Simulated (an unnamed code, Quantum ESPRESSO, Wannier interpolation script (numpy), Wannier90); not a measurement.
# Do two codes agree on the Hall response of ZrOs?, part 2 of 2

The same cell of ZrOs goes through two programs. Which numbers are robust?

unnamed code, and Quantum ESPRESSO with Wannier90; PBEsol, plane waves, spinors with spin–orbit coupling; Wannier interpolation.

So far. Step 4 (Sums over the zone): On the meshes from coarse to fine the spin Hall component z:xy at 300 K reads 111, 111 and 111 (hbar/e) S/cm. The last step changes it by under 1 %, so at the Fermi energy the sum has settled for this model. Step 5 (Self-consistent run, Quantum ESPRESSO): The run, held to time reversal, converged; its Fermi energy lies at 19.79 eV on this program's zero.

**9. Berry-phase sums**

Level of this step: Wannier interpolation of PBEsol plane-wave DFT on spinors with spin-orbit coupling, PseudoDojo norm-conserving fully relativistic potentials; rigid bands, intrinsic parts (Wannier interpolation script (numpy)).

The same sums are made on Wannier90's model.

A script takes Wannier90's subspace and gauge as they are, with no iterations of its own, and reads the exact spin matrices. Pairs of states closer than 0.02 eV are damped in the spin and orbital sums (the key broadening serves the optics alone). Meshes are rounded to multiples of the Wannier mesh, and the results are averaged over the point group, which imposes its zeros and equalities. The key l_leaves_out drops the listed p shells from the orbital operator. 

Input file berry.in:

```
seed = w
model = wannier90
reduce_mesh = true
fermi_energy = 19.78578
temperature = 300
threads = 2
electrons = 12
meshes = 24 24 24  52 52 52  76 76 76
outer_window = 11.71 57.77
frozen_window = 11.71 22.79
l_leaves_out = 2 5  # p shells of the metals
broadening = 0.1
```

Launch:

```bash
$ python berry.py berry.in
```

Output:

```text
Wannier interpolation of Berry-phase quantities

 bands 74, functions 36, k-points 64 (4 4 4), neighbours 6
 states in the outer window: 62 to 72; frozen: 16 to 20
 subspace: Omega_I = 34.6348 A^2 [...]; least singular value of the projections 2.82e-02; [...]; share on the trial orbitals 0.9638
 total spread 58.2787 A^2
   n      centre (A)                     spread (A^2)
   1    1.6315    1.6315    1.6315     2.5135
   2    1.6315    1.6315    1.6315     2.5135
   3    1.6315    1.6315    1.6315     2.5533
   4    1.6315    1.6315    1.6315     2.5533
   5    1.6315    1.6315    1.6315     2.5533
   6    1.6315    1.6315    1.6315     2.5533
[...]
sums are averaged over 96 operations of the point group (48 with time reversal)
 Fermi level of the model for 12 electrons at 300 K: 19.8690 eV (+83 meV from the typed one)
 model ready after 4 s

 anomalous Hall conductivity at the Fermi level (S/cm)
   mesh            T = 0: yz          zx          xy    |  T: yz          zx          xy       seconds   points summed
   24   24   24          0.0         0.0         0.0  |         0.0         0.0         0.0      15.6     13824
   52   52   52          0.0         0.0         0.0  |         0.0         0.0         0.0       6.1      5376
   76   76   76          0.0         0.0         0.0  |         0.0         0.0         0.0      15.9     14080
 mesh 24 24 24: spin Hall z:xy x:yz y:zx     125.7     125.7     125.7; orbital    3594.0    3594.0    3594.0; Nernst   0.000   0.000   0.000
 mesh 52 52 52: spin Hall z:xy x:yz y:zx     125.2     125.2     125.2; orbital    3600.4    3600.4    3600.4; Nernst   0.000   0.000   0.000
 mesh 76 76 76: spin Hall z:xy x:yz y:zx     125.3     125.3     125.3; orbital    3597.8    3597.8    3597.8; Nernst   0.000   0.000   0.000
 largest part removed by the averaging on the shifted mesh 24 24 24 (noise of model and mesh): ahc 0, shc 9, ohc 34

 at the Fermi level, T = 300 K: states below 12.000, density of states 0.400 /eV a cell
[...]
plasma energies xx yy zz (eV):    4.772    4.772    4.772
[...]
spin Hall conductivity ((hbar/e) S/cm); rows current, columns field
   x         0.0        0.0        0.0
             0.0        0.0      125.3
             0.0     -125.3        0.0
   y         0.0        0.0     -125.3
             0.0        0.0        0.0
           125.3        0.0        0.0
   z         0.0      125.3        0.0
          -125.3        0.0        0.0
             0.0        0.0        0.0
 orbital (atom-centred) Hall conductivity ((hbar/e) S/cm); rows current, columns field
   x         0.0        0.0        0.0
             0.0        0.0     3597.8
             0.0    -3597.8        0.0
   y         0.0        0.0    -3597.8
             0.0        0.0        0.0
          3597.8        0.0        0.0
   z         0.0     3597.8        0.0
         -3597.8        0.0        0.0
             0.0        0.0        0.0
[...]
done after 42 s
```

Elapsed: 42 s, on 2 threads of Arm Neoverse V2, shared host; peak memory 0.35 GiB.

Counting electrons on the dense mesh moves the Fermi energy by +83 meV from the typed one; the mesh and smearing of the self-consistent run and the miss of the model all enter. All sums of the script use the moved value.

The model follows the run's bands within 1.5 eV of the Fermi energy to 20 meV r.m.s. and 94 meV at worst, inside the 50 and 400 meV that were set as limits.

On the meshes from coarse to fine the spin Hall component z:xy at 300 K reads 126, 125 and 125 (hbar/e) S/cm. The last step changes it by under 1 %, so at the Fermi energy the sum has settled for this model.

**10. Side by side**

Potentials: PAW in the unnamed code, norm-conserving in Quantum ESPRESSO. Cutoffs 420 and 857.2 eV, self-consistent meshes 7×7×7 and 7×7×7, smearing 0.05 and 0.05 eV.

```csv
quantity,unnamed code,Quantum ESPRESSO
spin Hall conductivity ((hbar/e) S/cm),111,125
"miss along the path near the Fermi energy, r.m.s. (eV)",0.02854,0.0205
```

The runs together, line z:xy. The spin Hall conductivity, z:xy by shift of the Fermi energy, zero at the neutral filling; values in (hbar/e) S/cm:

```csv
shift of the Fermi energy (eV),unnamed code,Quantum ESPRESSO
-1.50,726,516
-1.40,345,272
-1.35,262,213
-1.25,163,135
-1.20,131,110
-1.10,110,99.8
-1.00,118,112
-0.95,130,126
-0.85,156,156
-0.75,193,199
-0.70,208,211
-0.60,193,195
-0.55,173,174
-0.45,137,141
-0.35,120,126
-0.30,114,121
-0.20,108,117
-0.10,107,118
-0.05,108,121
0.00,111,125
0.05,116,132
0.10,123,141
0.20,148,173
0.30,198,234
0.35,242,288
0.45,403,487
0.55,793,929
0.60,1032,1119
0.70,1029,1010
0.75,865,836
0.85,578,579
0.95,511,537
1.00,554,581
1.10,552,562
1.20,467,474
1.25,450,452
1.35,440,430
1.40,442,427
1.50,441,415
```

**11. A check by hand**

The volume an atom is 17.37 Å³, and its cube root, d = 2.59 Å, serves as a length scale. One conductance quantum over that length gives (e²/h)/d = 3.874×10⁻⁵ S / 2.59×10⁻⁸ cm = 1496 S/cm. The computed 125 (ħ/e) × S/cm is 0.08 of that. For a sample with a resistivity of 50 μΩ cm (σ = 2×10⁴ S/cm, a value assumed for the example) the spin Hall angle, θ = (2e/ħ) σ_s/σ, would be 2 × 125/20000 = 1.2 %; authors who leave out the factor 2 quote half of that.

**12. Results**

```
spin Hall conductivity, unnamed          : 111 (hbar/e) S/cm
spin Hall conductivity, Quantum ESPRESSO : 125 (hbar/e) S/cm
```

**Reading.** The spin Hall conductivities, 111 and 125, differ by 11 % of the larger. Along the transition series the intrinsic spin Hall conductivity tends to be negative up to about seven s and d electrons an atom and positive beyond, following the sign of L·S. This crystal has 6, and its sign goes against the trend. Over the scan the two curves (z:xy) lie furthest apart at a shift of -1.50 eV (726 against 516), which is 19 % of the larger curve's peak. Both models are summed by one script on like meshes, so this tests the states and the Wannier functions, not the sum. The spin operators differ too: projected for the unnamed code, exact for Quantum ESPRESSO. postw90, at 0 K, on coarse meshes and at the typed Fermi energy (-83 meV from the one used above), gives a spin Hall component z:xy of 86.9 on 12×12×12; sums at 0 K on such meshes scatter, so these are rough checks. The orbital Hall values in the logs, 3712 and 3598, rest on different operators (the key l_leaves_out is set in one alone) and can't be compared. Only the intrinsic part is computed; wherever there are carriers, scattering adds side-jump and skew parts of either sign.

[Logs and program files are shortened in this print: banners, set-up blocks, solver, clock and traceback lines can be left out without a mark of their own.]

[Logs are printed without paths, hosts, clocks, repeated set-up lines and the standing remarks that a program may print on its own settings, such as how far it seeks lower states.]

[Hosts, paths, dates, database ids (printed as entryN), source tags and the programs' standing remarks are cut or masked in the printed files.]

[Where a cell is said to come from a database of computed structures, the database is the Materials Project.]

[Lattice constants of own cells that a recipe calls measured were typed without a cited source.]

[This study's Quantum ESPRESSO runs used version 7.5.]
